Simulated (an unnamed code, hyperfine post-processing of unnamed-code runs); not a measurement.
# A contact shift by hand: 7Li in Li2MnO3

A spin-polarised calculation (DFT, PBEsol+U, plane-wave PAW, default files (PAW set soft_2), collinear spin, scalar-relativistic; the unnamed code) with all Mn moments parallel (S = 1.5 each) puts a spin density ρ↑ − ρ↓ of 0.0336 e/Å³, counted along the moments, at one Li nucleus (8 Mn through links of 91 to 95° (8) and 172° (4)). Take g = 2, spin-only moments and Θ = 0 K (a pure Curie law); γ/2π of 7Li is 16.5483 MHz/T.

**Task.** Find the contact field, the hyperfine constant and the contact shift at 340 K and 380 K, supposing that the crystal is a paramagnet with these local moments at both.

1. A spin density ρ_s carries a moment density μB ρ_s, and the contact field is B_c = (2μ₀/3) μB ρ_s. For 1 e/Å³ that is 7.769 T, so B_c = 0.261 T.

2. With H = A S·I summed over the ions, A = γB_c/(2πS) = 16.5483 × 0.261 / 1.5 = 2.88 MHz.

3. In a field B0 the paramagnet reaches only a fraction of saturation, M/M_sat = g μB (S + 1) B0 / [3 k_B (T − Θ)]. At 340 K this is 3.2927e-03 per tesla, or 3.85 % at 11.7 T.

4. The shift is that fraction of B_c over B0, so B0 drops out: δ = 0.261 × 3.2927e-03 × 10⁶ = 859 ppm at 340 K.

5. At 380 K it scales by (340 − Θ)/(380 − Θ) = 0.895, to 769 ppm.

6. The sign says that the spin at the nucleus is parallel to the Mn moments, as where half-filled orbitals delocalise onto the site. Over this level and the 2 others of the session's ladder with the same moment and an open gap (any hybrids aside), the field runs from 0.222 to 0.261 T. Spin flips in this cell gave a rough Θ of 80 K, not relied on, which would scale the first shift by 1.31. Orbital and pseudocontact parts are not included.

Measured cost: 16 s on 4 threads of Arm Neoverse V1, shared host (unnamed code, SCF and fields at the nuclei, PBEsol+U, spin-polarised, Li2MnO3, 12 atoms, k-mesh 5×5×5, cutoff 420 eV).

[Hosts, paths, dates, database ids (printed as entryN), source tags and the programs' standing remarks are cut or masked in the printed files.]
